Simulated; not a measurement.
Entries from a set of simulations; values are calculated unless marked as measured.

```json
{"subject": "Electron–phonon scattering in Li (Im-3m)", "lattice_ang": [[-1.7171, 1.7171, 1.7171], [1.7171, -1.7171, 1.7171], [1.7171, 1.7171, -1.7171]], "atoms": [["Li", 0.0, 0.0, 0.0]], "method": "DFT PBE, scalar-relativistic, plane waves, PAW", "program": "unnamed code", "settings_of_one_run": "cutoff 420 eV, 24×24×24 k-mesh, Methfessel-Paxton occupations, smearing width 0.2 eV, 40×40×40 scattering mesh, 6×6×6 q-mesh", "cost": "5 runs, 15 min in all on 4 threads of Arm Neoverse V2, shared host (the runs of this entry)", "notes": "In doubt: the program doubts the meshes or the phonons of the coupling sums (in some of the runs), which bears on λ, Tc and transport values. The program’s warnings: eigensolver not converged. Rows over the melting point describe no crystal. In the run quoted no mode is imaginary at the wavevectors of the 6×6×6 mesh; wavevectors off that mesh are interpolated. Only scattering by harmonic phonons counts; impurities, grain boundaries and thermal expansion are left out.", "results": {"run": "PBE, q 6×6×6, k 24×24×24, scattering 40×40×40", "coupling_constant_lambda": "0.462", "log_mean_phonon_energy_omega_log": "15.2 meV", "states_at_the_fermi_level": "0.236 states/eV/spin/cell", "drude_plasma_energy": "6.72 eV", "hall_coefficient_at_300_k": "-14 × 10⁻¹¹ m³/C", "change_between_its_two_finest_scattering_meshes": "λ 1 %", "time_of_that_run": "11 min"}}
```

[Logs are printed without paths, hosts, clocks, repeated set-up lines and the standing remarks that a program may print on its own settings, such as how far it seeks lower states.]

[Hosts, paths, dates, database ids (printed as entryN), source tags and the programs' standing remarks are cut or masked in the printed files.]
